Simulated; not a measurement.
## Phonons of VH (Fm-3m) against volume

Aim: how the phonons of VH (Fm-3m) shift with volume, and the thermal expansion that follows.

Method: DFT LDA, scalar-relativistic, plane waves, norm-conserving pseudopotentials.

Most raw output is cut from this account.

### 1. Starting point

Symmetry: Fm-3m, No. 225, cubic system. Conventional cell: a = 3.869 Å, b = 3.869 Å, c = 3.869 Å, α = 90.00°, β = 90.00°, γ = 90.00°. Nearest to V lie 6 H at 1.93 Å. Nearest to H lie 6 V at 1.93 Å. Farther neighbours are not listed.

### 2. The dispersion

The cell comes from relaxations at this level that are not shown. Stability and thermal properties need the whole zone. Linear response on a 4×4×4 q mesh gives force constants as far as a supercell of that size would.

The input, input.yaml:

```yaml
crystal:
  lattice:
    - [0.0, 1.9342684163, 1.9342684163]
    - [1.9342684163, 0.0, 1.9342684163]
    - [1.9342684163, 1.9342684163, 0.0]
  atoms:
    - { symbol: V, position: [0.0, 0.0, 0.0] }
    - { symbol: H, position: [0.5, 0.5, 0.5] }
kpoints:
  mp_grid: { grid: [16, 16, 16] }
hamiltonian:
  xc: lda
  pseudopotentials: { kind: nc }
scf:
  occupations: { method: methfessel_paxton, width: 0.15 }
output:
  eigenvalues: true
phonons:
  method: dfpt
  qmesh: [4, 4, 4]
  temperatures: { t_max: 1000, t_step: 50 }
  qpath:
    path:
      - [[0.0, 0.0, 0.0], [0.5, 0.0, 0.5], [0.625, 0.25, 0.625]]
      - [[0.375, 0.375, 0.75], [0.0, 0.0, 0.0], [0.5, 0.5, 0.5], [0.5, 0.25, 0.75], [0.5, 0.0, 0.5]]
    npoints: 10
```

Command:

```bash
dft run input.yaml --threads 4 --pin off --max-ram 7168MiB --backend cpu --events-out ev --progress --plain --runs-dir out
```

Elapsed: 7.2 min, on 4 threads of Arm Neoverse V2, shared host; peak memory 4.4 GiB.

This run has no spin polarisation, although V can carry a moment.

Numbers from this step:

| Item | Value |
| --- | --- |
| volume per atom | 7.237 Å³ |
| gap on the k-mesh | 0 eV |
| sum-rule residual before enforcement | 2.92e-5 eV/Å² |
| lowest frequency on the path | 0 cm⁻¹ |
| point group | m-3m |
| highest frequency on the path or at a solved wavevector | 1128 cm⁻¹ |
| mean frequency | 627.6 cm⁻¹ |
| Debye temperature (second moment) | 1428 K |
| logarithmic mean frequency | 421.9 cm⁻¹ |
| highest optical mode at the zone centre (no LO-TO term) | 1068 cm⁻¹ |
| lowest optical zone-centre mode | 1068 cm⁻¹ |
| lowest mode on the q mesh (acoustic modes at Γ apart) | 75.13 cm⁻¹ |
| zero-point energy per atom | 116.7 meV |
| heat capacity at 300 K | 13.52 J/(mol atoms K) |
| vibrational entropy at 300 K | 16.21 J/(mol atoms K) |
| edges of the widest gap between branches, on path and mesh | 378.6, 1037 cm⁻¹ |

Frequencies (cm⁻¹) solved at each irreducible wavevector; negative means imaginary. Frequencies by wavevector, by row:

```
q in reciprocal lattice units  star  mode 1  mode 2  mode 3  mode 4  mode 5  mode 6
                        0 0 0     1       0       0       0    1068    1068    1068
                     0 0 0.25     8    75.1    75.1   232.2    1047    1047    1053
                     0 0 -0.5     4   106.3   106.3   378.6    1037    1037    1052
                  0 0.25 0.25     6    82.2    82.2   204.9    1048    1048    1094
                  0 0.25 -0.5    24   159.3   164.4   297.1    1067    1071    1085
                 0 0.25 -0.25    12     121   185.3   305.3    1048    1066    1070
                  0 -0.5 -0.5     3   183.1   183.1   306.1    1086    1086    1128
              0.25 -0.5 -0.25     6   214.3   232.4   232.4    1084    1084    1093
```

Symmetry leaves 8 wavevectors to solve. The lowest mode among them, the acoustic zeros apart, lies at q = (0, 0, 0.25) and is real, 75.1 cm⁻¹.

### 3. Relaxing at another volume, volume ratio 0.97

The volume is scaled by 0.97 and held; symmetry leaves nothing to relax, so this is a single point. The modes can then be followed against volume.

input.yaml, the sections that differ from step 2:

```yaml
crystal:
  lattice:
    - [0.0, 1.9147290156, 1.9147290156]
    - [1.9147290156, 0.0, 1.9147290156]
    - [1.9147290156, 1.9147290156, 0.0]
  atoms:
    - { symbol: V, position: [0.0, 0.0, 0.0] }
    - { symbol: H, position: [0.5, 0.5, 0.5] }
output:
  forces: true
  stress: true
  eigenvalues: true
  write_density: true
  write_potential: true
  elf: true
  volumetric_format: npy
# kpoints, hamiltonian, scf: as in step 2
# phonons: removed
```

Wall time 1.8 s (4 threads); peak memory 0.33 GiB.

Numbers from this step:

```
pressure        : 7.292 GPa
volume per atom : 7.020 Å³
```

Valence density in the ac plane of the conventional cell at fractional y = 0.000, with atoms of V and H within 0.2 Å of it. It is the smooth field of the valence electrons, not physical close to the nuclei.

Ten even steps from '_' (0.29 × 1e0 e/Å³) to '@' (9.85 × 1e0 e/Å³), each cell a mean:
```
@@%%::__________________++@@
**==..__________________::++
..__________________________
____________________________
__________..::--::__________
__________==%%@@##::________
..______..**@@++@@--________
__________++@@@@%%::________
__________::++**==..________
______________..____________
____________________________
--::____________________..::
@@##::__________________==%%
++@@--________..______..**@@
```
Columns run along a (3.8 Å), rows up along c (3.8 Å), edges of the conventional cell, whose origin can differ from the input's. Atoms in or near the plane, at fractional coordinates: V at (0.00, 0.00), V at (0.50, 0.50), H at (0.50, 0.00), H at (0.00, 0.50).

Electrostatic potential energy in the ac plane of the conventional cell at fractional y = 0.000, with atoms of V and H within 0.2 Å of it. With pseudopotentials it is smooth inside the atoms' cores, unlike the true potential.

Values in eV, 14 rows by 14 columns, each cell a mean:
```
-159 -102  -26    5   13   12   -1  -10    6   14   11   -4  -52 -135
 -68  -37   -5   10   15   15   12   10   13   15   13    5  -16  -52
  -8   -1    8   14   15   15   13   12   14   15   15   12    5   -4
  10   12   14   15   14   10    5    3    7   11   15   15   13   11
  13   14   16   14    8   -5  -26  -36  -18    1   11   15   15   14
   0   10   14   12   -1  -37 -102 -126  -75  -18    7   14   13    6
 -24    0   13   10   -8  -68 -159 -175 -126  -36    3   12   10  -10
 -10    6   14   11   -4  -52 -135 -159 -102  -26    5   13   12   -1
  10   13   15   13    5  -16  -52  -68  -37   -5   10   15   15   12
  12   14   15   15   12    5   -4   -8   -1    8   14   15   15   13
   3    7   11   15   15   13   11   10   12   14   15   14   10    5
 -36  -18    1   11   15   15   14   13   14   16   14    8   -5  -26
-126  -75  -18    7   14   13    6    0   10   14   12   -1  -37 -102
-175 -126  -36    3   12   10  -10  -24    0   13   10   -8  -68 -159
```
Columns run along a (3.8 Å; values clipped at the 3rd and 97th percentile), rows up along c (3.8 Å), edges of the conventional cell, whose origin can differ from the input's. Atoms in or near the plane, at fractional coordinates: V at (0.00, 0.00), V at (0.50, 0.50), H at (0.50, 0.00), H at (0.00, 0.50).

ELF in the ac plane of the conventional cell at fractional y = 0.000, with atoms of V and H within 0.2 Å of it. It is the smooth field of the valence electrons, not physical close to the nuclei.

Ten even steps from '_' (0.16) to '@' (0.98), each cell a mean:
```
--**++__..**@@@@%%==__::**++
****--__..==****++::__..==**
::..____..............__..::
______..______________..____
==--::____--++++==::__..::==
%%##--__..****++**==__..++%%
@@%%==__::**--__++++__..**@@
@@%%==__::**++--**++__..**@@
**++::__..==******--__..==**
........__..::::..____......
________..__________..______
++==::__..::====--::____--++
++**==__..++%%%%##--__..****
__++++__..**@@@@%%==__::**--
```
Columns run along a (3.8 Å), rows up along c (3.8 Å), edges of the conventional cell, whose origin can differ from the input's. Atoms in or near the plane, at fractional coordinates: V at (0.00, 0.00), V at (0.50, 0.50), H at (0.50, 0.00), H at (0.00, 0.50).

### 4. Phonons at the other volume, volume ratio 0.97

The phonons are repeated at this volume on the same k and q meshes.

input.yaml, the sections that differ from step 3:

```yaml
output:
  eigenvalues: true
phonons:
  method: dfpt
  qmesh: [4, 4, 4]
  temperatures: { t_max: 1000, t_step: 50 }
  qpath:
    path:
      - [[0.0, 0.0, 0.0], [0.5, 0.0, 0.5], [0.625, 0.25, 0.625]]
      - [[0.375, 0.375, 0.75], [0.0, 0.0, 0.0], [0.5, 0.5, 0.5], [0.5, 0.25, 0.75], [0.5, 0.0, 0.5]]
    npoints: 10
# crystal, kpoints, hamiltonian, scf: as in step 3
```

Elapsed: 6.7 min, on 4 threads; peak memory 4.3 GiB; 27 min of CPU time.

Numbers from this step:

```
sum-rule residual before enforcement                       : 8.39e-5 eV/Å²
highest frequency on the path or at a solved wavevector    : 1183 cm⁻¹
mean frequency                                             : 658.9 cm⁻¹
Debye temperature (second moment)                          : 1499 K
logarithmic mean frequency                                 : 443.1 cm⁻¹
highest optical mode at the zone centre (no LO-TO term)    : 1122 cm⁻¹
lowest optical zone-centre mode                            : 1122 cm⁻¹
lowest mode on the q mesh (acoustic modes at Γ apart)      : 78.61 cm⁻¹
zero-point energy per atom                                 : 122.5 meV
heat capacity at 300 K                                     : 13.14 J/(mol atoms K)
vibrational entropy at 300 K                               : 15.54 J/(mol atoms K)
edges of the widest gap between branches, on path and mesh : 396.8, 1089 cm⁻¹
```

Frequencies (cm⁻¹) solved at each irreducible wavevector; negative means imaginary. Frequencies by wavevector, by row:

```
q in reciprocal lattice units  star  mode 1  mode 2  mode 3  mode 4  mode 5  mode 6
                        0 0 0     1       0       0       0    1122    1122    1122
                     0 0 0.25     8    78.6    78.6   244.1    1100    1100    1107
                     0 0 -0.5     4   111.3   111.3   396.8    1089    1089    1103
                  0 0.25 0.25     6    86.2    86.2   217.4    1101    1101    1148
                  0 0.25 -0.5    24   167.8   172.3     312    1120    1123    1138
                 0 0.25 -0.25    12     128   192.5   320.6    1100    1119    1123
                  0 -0.5 -0.5     3     194     194   323.2    1140    1140    1183
              0.25 -0.5 -0.25     6   225.7   244.9   244.9    1137    1137    1146
```

The highest optical mode at the zone centre (no LO-TO term) is 1122.1 cm⁻¹, +54.4 cm⁻¹ against the base run.

### 5. Relaxing at another volume, volume ratio 1.03

The volume is scaled by 1.03 and held; symmetry leaves nothing to relax, so this is a single point. The modes can then be followed against volume.

input.yaml, the sections that differ from step 4:

```yaml
crystal:
  lattice:
    - [0.0, 1.9534208343, 1.9534208343]
    - [1.9534208343, 0.0, 1.9534208343]
    - [1.9534208343, 1.9534208343, 0.0]
  atoms:
    - { symbol: V, position: [0.0, 0.0, 0.0] }
    - { symbol: H, position: [0.5, 0.5, 0.5] }
output:
  forces: true
  stress: true
  eigenvalues: true
# kpoints, hamiltonian, scf: as in step 4
# phonons: removed
```

Wall time 1.4 s (4 threads); peak memory 0.32 GiB; 5 s of CPU time.

This step gave:

| Property | Result |
| --- | --- |
| pressure | -6.286 GPa |
| volume per atom | 7.454 Å³ |

The run ends at a pressure of -6.29 GPa.

### 6. Phonons at the other volume, volume ratio 1.03

input.yaml, the sections that differ from step 5:

```yaml
output:
  eigenvalues: true
phonons:
  method: dfpt
  qmesh: [4, 4, 4]
  temperatures: { t_max: 1000, t_step: 50 }
  qpath:
    path:
      - [[0.0, 0.0, 0.0], [0.5, 0.0, 0.5], [0.625, 0.25, 0.625]]
      - [[0.375, 0.375, 0.75], [0.0, 0.0, 0.0], [0.5, 0.5, 0.5], [0.5, 0.25, 0.75], [0.5, 0.0, 0.5]]
    npoints: 10
# crystal, kpoints, hamiltonian, scf: as in step 5
```

Wall time 7.6 min (4 threads); peak memory 4.5 GiB.

This step gave:

```
sum-rule residual before enforcement                       : 4.68e-5 eV/Å²
highest frequency on the path or at a solved wavevector    : 1076 cm⁻¹
mean frequency                                             : 597.7 cm⁻¹
Debye temperature (second moment)                          : 1360 K
logarithmic mean frequency                                 : 401.6 cm⁻¹
highest optical mode at the zone centre (no LO-TO term)    : 1016 cm⁻¹
lowest optical zone-centre mode                            : 1016 cm⁻¹
lowest mode on the q mesh (acoustic modes at Γ apart)      : 72.31 cm⁻¹
zero-point energy per atom                                 : 111.2 meV
heat capacity at 300 K                                     : 13.92 J/(mol atoms K)
vibrational entropy at 300 K                               : 16.89 J/(mol atoms K)
edges of the widest gap between branches, on path and mesh : 361.2, 986.9 cm⁻¹
```

Frequencies (cm⁻¹) solved at each irreducible wavevector; negative means imaginary. Frequencies by wavevector, by row:

```
q in reciprocal lattice units  star  mode 1  mode 2  mode 3  mode 4  mode 5  mode 6
                        0 0 0     1       0       0       0    1016    1016    1016
                     0 0 0.25     8    72.3    72.3   220.7   995.6   995.6    1001
                     0 0 -0.5     4   102.4   102.4   361.2   988.1   988.1    1002
                  0 0.25 0.25     6    78.1    78.1   193.3   996.5   996.5    1043
                  0 0.25 -0.5    24   151.3   156.7   282.8    1016    1020    1034
                 0 0.25 -0.25    12   114.2   178.1   290.7   996.8    1016    1019
                  0 -0.5 -0.5     3   172.2   172.2   289.9    1035    1035    1076
              0.25 -0.5 -0.25     6   203.1   220.4   220.4    1033    1033    1042
```

The highest optical mode at the zone centre (no LO-TO term) is 1015.5 cm⁻¹, -52.2 cm⁻¹ against the base run.

### 7. Grüneisen parameters

The Grüneisen parameter of a mode is minus the logarithmic change of its frequency with volume, −d ln ω / d ln V; weighted by heat capacity it gives the expansion.

This step gave:

```yaml
bulk_modulus: 226.2 GPa
```

Phonon branches along the path, in cm⁻¹:

```
    point  branch 1  branch 2  branch 3  branch 4  branch 5  branch 6
        Γ         0         0         0      1068      1068      1068
  halfway        82        82       205      1048      1048      1094
        X       183       183       306      1086      1086      1128
  halfway       184       192       294      1085      1086      1118
        U       181       230       264      1082      1084      1093
jump to K       181       230       264      1082      1084      1093
  halfway        73       133       266      1038      1059      1063
        Γ         0         0         0      1068      1068      1068
  halfway        75        75       232      1047      1047      1053
        L       106       106       379      1037      1037      1052
  halfway       154       176       317      1064      1065      1072
        W       214       232       232      1084      1084      1093
  halfway       190       198       283      1082      1089      1109
        X       183       183       306      1086      1086      1128
```

The same for volume x 0.97:

```
point  branch 1  branch 2  branch 3  branch 4  branch 5  branch 6
    Γ         0         0         0      1122      1122      1122
    X       194       194       323      1140      1140      1183
    U       191       243       277      1135      1137      1146
    K       191       243       277      1135      1137      1146
    Γ         0         0         0      1122      1122      1122
    L       111       111       397      1089      1089      1103
    W       226       245       245      1137      1137      1146
    X       194       194       323      1140      1140      1183
```

The same for volume x 1.03:

```
point  branch 1  branch 2  branch 3  branch 4  branch 5  branch 6
    Γ         0         0         0      1016      1016      1016
    X       172       172       290      1035      1035      1076
    U       171       219       252      1031      1033      1042
    K       171       219       252      1031      1033      1042
    Γ         0         0         0      1016      1016      1016
    L       102       102       361       988       988      1002
    W       203       220       220      1033      1033      1042
    X       172       172       290      1035      1035      1076
```

Mode Grueneisen parameter -dln(w)/dln(V), modes matched by rank; at Γ the acoustic branches take the value of a neighbouring point of the path. Mode grüneisen parameters along the path, in :

```
    point  branch 1  branch 2  branch 3  branch 4  branch 5  branch 6
        Γ     -1.26     -1.26      2.30      1.66      1.66      1.66
  halfway      1.64      1.64      1.96      1.66      1.66      1.60
        X      1.98      1.98      1.81      1.61      1.61      1.58
  halfway      1.95      1.93      1.76      1.60      1.60      1.58
        U      1.89      1.76      1.60      1.59      1.60      1.59
jump to K      1.89      1.76      1.60      1.59      1.60      1.59
  halfway      2.29      1.21      1.67      1.67      1.63      1.65
        Γ      2.50     -0.95      1.95      1.66      1.66      1.66
  halfway      1.39      1.39      1.68      1.66      1.66      1.67
        L      1.39      1.39      1.57      1.62      1.62      1.60
  halfway      1.67      1.45      1.60      1.61      1.60      1.59
        W      1.76      1.76      1.76      1.60      1.60      1.57
  halfway      1.96      1.84      1.74      1.61      1.59      1.59
        X      1.98      1.98      1.81      1.61      1.61      1.58
```

(dS/dlnV)/C_V. Thermodynamic Grueneisen parameter against temperature:

```
temperature (K)  thermodynamic Grueneisen parameter
             50                                1.68
            100                                1.67
            150                                1.66
            200                                1.66
            250                                1.66
            300                                1.66
            350                                1.65
            400                                1.65
            450                                1.65
            500                                1.65
            550                                1.65
            600                                1.65
            650                                1.65
            700                                1.64
            750                                1.64
            800                                1.64
            850                                1.64
            900                                1.64
            950                                1.64
           1000                                1.64
```

Gamma C_V/(B V) at the static volume. Table of volume expansion by temperature:

```
temperature (K)  volume expansion (1e-6/K)
             50                       5.09
            100                       12.1
            150                       16.0
            200                       18.4
            250                       20.5
            300                       22.7
            350                       24.9
            400                       26.9
            450                       28.7
            500                       30.3
            550                       31.6
            600                       32.8
            650                       33.8
            700                       34.6
            750                       35.3
            800                       36.0
            850                       36.5
            900                       37.0
            950                       37.4
           1000                       37.8
```

### 8. Results

| Property | Result |
| --- | --- |
| bulk modulus | 226 GPa |
| thermodynamic Grüneisen parameter at 300 K | 1.656 |
| volume expansion at 300 K, estimated | 22.72 × 10⁻⁶ K⁻¹ |

What this shows: By this estimate the volume grows by 22.7 × 10⁻⁶ per kelvin at 300 K. The highest optical mode at Γ goes from 1122 to 1016 cm⁻¹ as the cell grows, a Grüneisen parameter of 1.66. Mode parameters on the path run from -1.3 to 7.6, with a median of 1.6. Modes with negative values stiffen as the cell grows and pull against the expansion. Branches are matched by rank, so values near crossings are rough. The expansion is the Grüneisen estimate at the static volume, with the static bulk modulus. With no gap, or one that is small against the smearing, the frequencies hang on the k mesh and the smearing, most of all near Kohn anomalies. The phonon runs are without spin polarisation, although V often carries a moment. A phonon run warned that its eigensolver left some bands unconverged in a pass.

[Logs are printed without paths, hosts, clocks, repeated set-up lines and the standing remarks that a program may print on its own settings, such as how far it seeks lower states.]

[Hosts, paths, dates, database ids (printed as entryN), source tags and the programs' standing remarks are cut or masked in the printed files.]
